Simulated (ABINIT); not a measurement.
# LiBr (Fm-3m): G0W0 with ABINIT, start to end, part 3 of 3

Aim: the G0W0 gap of LiBr (Fm-3m) on PBE, step by step.

ABINIT 10.8.3; PBE and many-body steps on it, plane waves. Known limits of the many-body steps: not at the basis limit; no spin-orbit coupling; coarse k mesh.

So far. Step 4 (Empty states on the mesh, 4×4×4 mesh, 149 bands): On this mesh the gap is 4.938 eV. Step 5 (Screening, 4×4×4 mesh, 141 bands, screening to 190.5 eV): Local fields lower ε∞ by 15 %. On a Γ-centred mesh this coarse the value itself is usually too large, while a short band sum pulls it down.

## Step 6: Self-energy, 4×4×4 mesh, 141 bands, screening to 190.5 eV

The self-energy is evaluated for the states that the input lists, and the levels follow from it, in one-shot runs by the linearised quasiparticle equation.

This step: G0W0 on PBE, plane waves, norm-conserving pseudopotentials.

Input file run.abi:

```
acell 3*1.0 Angstrom
rprim 
  0.000000000000 2.750650000000 2.750650000000
  2.750650000000 0.000000000000 2.750650000000
  2.750650000000 2.750650000000 0.000000000000
ntypat 2
znucl 3 35
natom 2
typat 1 2
xred 
  0.000000000000 0.000000000000 0.000000000000
  0.500000000000 0.500000000000 0.500000000000
pp_dirpath "pseudos"
pseudos "Li.upf, Br.upf"
ecut 33
ngkpt 4 4 4
nshiftk 1
shiftk 0 0 0
kptopt 1
chksymbreak 0
istwfk *1
occopt 1
irdwfk 1
optdriver 4
nband 141
gwcalctyp 0
ecutsigx 33
symsigma 1
nkptgw 1
kptgw 
  0.0000000000 0.0000000000 0.0000000000
bdgw 
  3 9
ecuteps 7
irdscr 1
ppmodel 1
indata_prefix "in"
outdata_prefix "out"
tmpdata_prefix "tmp"
```

Command:

```
OMP_NUM_THREADS=1 mpirun -n 8 abinit run.abi > log
```

Numbers of over 12 decimals in the logs are rounded to 6 here.

The log of the run:

```text
.Version 10.8.3 of ABINIT. v10.8.2 released Aug 2026.

 Symmetries : space group Fm -3 m (#225); Bravais cF (face-center cubic)
[... echo of the input left out ...]
== DATASET  1 ==================================================================
-   mpi_nproc: 8, omp_nthreads: 1 (-1 if OMP is not activated)

--- !DatasetInfo
iteration_state: {dtset: 1, }
dimensions: {natom: 2, nkpt: 8, mband: 141, nsppol: 1, nspinor: 1, nspden: 1, mpw: 2637, }
cutoff_energies: {ecut:  33.0, pawecutdg:  -1.0, }
electrons: {nelect:   1.00000000E+01, charge:   0.00000000E+00, occopt:   1.00000000E+00, tsmear:   1.00000000E-02, }

 SIGMA: Calculation of the GW corrections

 Based on a program developped by R.W. Godby, V. Olevano, G. Onida, and L. Reining.
 Incorporated in ABINIT by V. Olevano, G.-M. Rignanese, and M. Torrent.
.Using double precision arithmetic ; gwpc =  8

[... cell and pseudopotentials left out ...]
--------------------------------------------------------------------------------

 ==== K-mesh for the wavefunctions ====
 Number of points in the irreducible wedge :     8
[... list of points left out ...]
 Together with 48 symmetry operations and time-reversal symmetry
 yields    64 points in the full Brillouin Zone.

 ==== Q-mesh for screening function ====
 Number of points in the irreducible wedge :     8
[... list of points left out ...]
 Together with 48 symmetry operations and time-reversal symmetry
 yields    64 points in the full Brillouin Zone.

 vcoul_init : cutoff-mode = AUXILIARY_FUNCTION
 q-points for optical limit:   1
     1)      0.000010    0.000020    0.000030
 setmesh: FFT mesh size selected  =    40x   40x   40
          total number of points  =        64000

 Number of electrons calculated from density =   10.0000; Expected =   10.0000
 average of density, n =  0.035601
 r_s =    1.8857
 omega_plasma =   18.2008 [eV]

 === KS Band Gaps ===
  >>>> For spin  1
   Minimum direct gap =   4.9381 [eV], located at k-point      :   0.0000  0.0000  0.0000
   Fundamental gap    =   4.9381 [eV], Top of valence bands at :   0.0000  0.0000  0.0000
                                       Bottom of conduction at :   0.0000  0.0000  0.0000
 SIGMA fundamental parameters:
 PLASMON POLE MODEL  1
 number of plane-waves for SigmaX                 2637
 number of plane-waves for SigmaC and W            259
 number of plane-waves for wavefunctions          2637
 number of bands                                   141
 number of independent spin polarizations            1
 number of spinorial components                      1
 number of k-points in IBZ                           8
 number of q-points in IBZ                           8
 number of symmetry operations                      48
 number of k-points in BZ                           64
 number of q-points in BZ                           64
 number of frequencies for dSigma/dE                 9
 frequency step for dSigma/dE [eV]                0.25
 number of omega for Sigma on real axis              0
 max omega for Sigma on real axis  [eV]           0.00
 zcut for avoiding poles [eV]                     0.10

 EPSILON^-1 parameters (SCR file):
 dimension of the eps^-1 matrix on file            259
 dimension of the eps^-1 matrix used               259
 number of plane-waves for wavefunctions          2637
 number of bands                                   141
 number of q-points in IBZ                           8
 number of frequencies                               2
 number of real frequencies                          1
 number of imag frequencies                          1

 matrix elements of self-energy operator (all in [eV])

 Perturbative Calculation

--- !SelfEnergy_ee
iteration_state: {dtset: 1, }
kpoint     : [   0.000,    0.000,    0.000, ]
spin       : 1
KS_gap     :    4.938
QP_gap     :    7.073
Delta_QP_KS:    2.135
data: !SigmaeeData |
     Band     E0 <VxcDFT>   SigX SigC(E0)      Z dSigC/dE  Sig(E)    E-E0       E
        3   0.621 -13.199 -16.749   1.706   0.805  -0.242 -14.684  -1.485  -0.864
        4   0.621 -13.199 -16.749   1.706   0.805  -0.242 -14.684  -1.485  -0.864
        5   0.621 -13.199 -16.749   1.706   0.805  -0.242 -14.684  -1.485  -0.864
        6   5.559  -8.498  -4.276  -3.448   0.839  -0.191  -7.848   0.650   6.209
        7  11.140  -8.410  -3.721  -3.725   0.832  -0.202  -7.608   0.803  11.943
        8  11.140  -8.410  -3.721  -3.725   0.832  -0.202  -7.608   0.803  11.943
        9  11.140  -8.410  -3.721  -3.725   0.832  -0.202  -7.608   0.803  11.943

== END DATASET(S) ==============================================================
================================================================================

 -outvars: echo values of variables after computation  --------
           etotal      0.0000000000E+00
            nband         141
             nkpt           8
          spgroup         225
 [... the other variables as echoed above ...]

 Calculation completed.
```

Wall time 5.8 s (8 MPI ranks of AMD EPYC 7R43, shared host); peak memory 1.1 GiB.

Numbers from this step:

```
G0W0 gap on the points computed              : 7.073 eV
starting gap on the mesh                     : 4.938 eV
k of the valence top                         : 0, 0, 0
k of the conduction bottom                   : 0, 0, 0
Z at the valence top                         : 0.805
Z at the conduction bottom                   : 0.839
least direct G0W0 gap on the computed points : 7.073 eV
```

The gap on the mesh goes from 4.94 eV to 7.07 eV, a correction of +2.13 eV.

Limits: finite bands, cutoff and mesh; no spin-orbit coupling; coarse k mesh. v1 is the top filled band, c1 the lowest empty one. Levels before and after the correction, in eV, zero at the valence-band top of each column:

```csv
,conduction bottom,valence top
Kohn-Sham,4.94,0.00
G0W0,7.07,0.00
```

```csv
,level,energy (eV)
Kohn-Sham,Γ v3-v1,0.000
Kohn-Sham,Γ c1,4.938
Kohn-Sham,Γ c2-c4,10.519
G0W0,Γ v3-v1,0.000
G0W0,Γ c1,7.073
G0W0,Γ c2-c4,12.807
```

## Step 7: Where the time went

Times are wall times on 8 MPI ranks of AMD EPYC 7R43, shared host, good to a factor of about two.

```csv
step,time,share,memory (GiB)
ground state,3.5 s,11 %,0.61
bands along the symmetry lines,4.1 s,13 %,0.55
empty states on the mesh,10 s,32 %,3.3
screening,7.9 s,25 %,1.2
self-energy,5.8 s,18 %,1.1
```

## Step 8: Summary of results

```
PBE gap              : 4.93 eV, indirect (only 5 meV under the direct gap)
G0W0 gap on the mesh : 7.07 eV
GW settings          : 4×4×4 mesh, 141 bands, screening to 190.5 eV, Godby-Needs plasmon pole
known limits         : not at the basis limit; no spin-orbit coupling; coarse k mesh
```

In words: G0W0 moves the gap on the mesh from 4.94 eV to 7.07 eV (+2.13 eV), with Z of 0.81 and 0.84 at the edges. Local fields lower the RPA ε∞ on this mesh from 3.95 to 3.34; a Γ-centred mesh this coarse tends to raise both, most where the direct gap is narrow, while a short band sum lowers them. Only 1 of the mesh's irreducible points was corrected, so a valley elsewhere could overtake. Bands and cutoff are finite, so the gap is not at the basis limit. The miss can reach some tenths of an eV and take either sign; the mesh is an error of its own. In the G0W0 run levels were corrected at 1 k point alone, so a gap called «on the mesh» is the least over those, and an edge elsewhere would be missed. The 4×4×4 mesh is coarse for this cell, which bears on the long-range parts of exchange and screening. The many-body steps are scalar-relativistic: spin-orbit coupling is not in them.

[Paths, hosts, dates, memory and timing lines, banners, echoed tables and standing remarks are left out of the program output.]

[Logs are printed without paths, hosts, clocks, repeated set-up lines and the standing remarks that a program may print on its own settings, such as how far it seeks lower states.]

[Runs of the session that timed out or met a known fault of the program may be left out.]

[Hosts, paths, dates, database ids (printed as entryN), source tags and the programs' standing remarks are cut or masked in the printed files.]

[G0W0 gaps are taken among the corrected bands and points alone; a level outside them can change the order at an edge.]

[Where the unnamed code stands beside ABINIT at settings called matched, ABINIT's density can come from a denser mesh and the files from another edition; pairs whose starting gaps differed by over 0.03 eV were left out, so agreement reads better than it is.]
